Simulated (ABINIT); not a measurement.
NaCl (Fm-3m), treated twice.

The database entry behind the starting cell differs from later determinations by our own check (an axis about 0.4 % short against later determinations), so it need not match the best structure at ambient conditions.

The structure is cubic, space group Fm-3m (No. 225). Conventional cell: a = 5.620 Å, b = 5.620 Å, c = 5.620 Å, α = 90.00°, β = 90.00°, γ = 90.00°. Na has 6 Cl at 2.81 Å nearest. Cl has 6 Na at 2.81 Å nearest. Farther neighbours and most contacts between anions are not listed.

```
Na Cl
1.0
     0.00000    2.81000    2.81000
     2.81000    0.00000    2.81000
     2.81000    2.81000    0.00000
Na Cl
1 1
Direct
  0.00000 0.00000 0.00000
  0.50000 0.50000 0.50000
```

The cell and positions come from the Crystallography Open Database and are kept as given unless a step says otherwise.

The first (ABINIT, G0W0 on PBE, norm-conserving files, 4×4×4 mesh, 26 bands, screening to 87.1 eV, Godby-Needs plasmon pole) moved the gap on the mesh from 5.15 eV to 7.92 eV.

**Question.** What gap does the second give (ABINIT, QSGW on PBE, norm-conserving files, 4×4×4 mesh, 26 bands, screening to 87.1 eV, Godby-Needs plasmon pole, carried to self-consistency)?

9.46 eV, that is +1.54 eV from the first. Updating levels and orbitals weakens the screening, and without vertex terms the gap overshoots.

The 4×4×4 mesh is coarse for this cell, which bears on the long-range parts of exchange and screening.

In the updated screening the q = 0 part is built from Kohn-Sham bands under a rigid shift, the other q from the quasiparticle levels.

Measured cost of this study's runs, whether or not they are used above (ABINIT, PBE, NaCl, 2 atoms, cutoff 38 Ha), all on 4 MPI ranks of AMD EPYC 7571, shared host:

| run | k-mesh | bands | screening cutoff | frequencies | runs | wall time |
| --- | --- | --- | --- | --- | --- | --- |
| SCF | 6×6×6 | – | – | – | 1 | 16 s |
| states at fixed density | 4×4×4 | 30 | – | – | 1 | 11 s |
| screening | 4×4×4 | 26 | 3.2 Ha | plasmon pole | 1 | 11 s |
| G0W0 self-energy | 4×4×4 | 26 | 3.2 Ha | plasmon pole | 1 | 6.2 s |
| QSGW self-energy, one cycle | 4×4×4 | 26 | 3.2 Ha | plasmon pole | 6 | 3.1 to 6.7 min each |
| screening, one cycle | 4×4×4 | 26 | 3.2 Ha | plasmon pole | 10 | 5.7 to 15 s each |

Each time is that of one step. Some steps read the files of earlier runs, which need not all be listed here.

[Paths, hosts, dates, memory and timing lines, banners, echoed tables and standing remarks are left out of the program output.]

[Logs are printed without paths, hosts, clocks, repeated set-up lines and the standing remarks that a program may print on its own settings, such as how far it seeks lower states.]

[Runs of the session that timed out or met a known fault of the program may be left out.]

[Hosts, paths, dates, database ids (printed as entryN), source tags and the programs' standing remarks are cut or masked in the printed files.]

[G0W0 gaps are taken among the corrected bands and points alone; a level outside them can change the order at an edge.]

[Where the unnamed code stands beside ABINIT at settings called matched, ABINIT's density can come from a denser mesh and the files from another edition; pairs whose starting gaps differed by over 0.03 eV were left out, so agreement reads better than it is.]
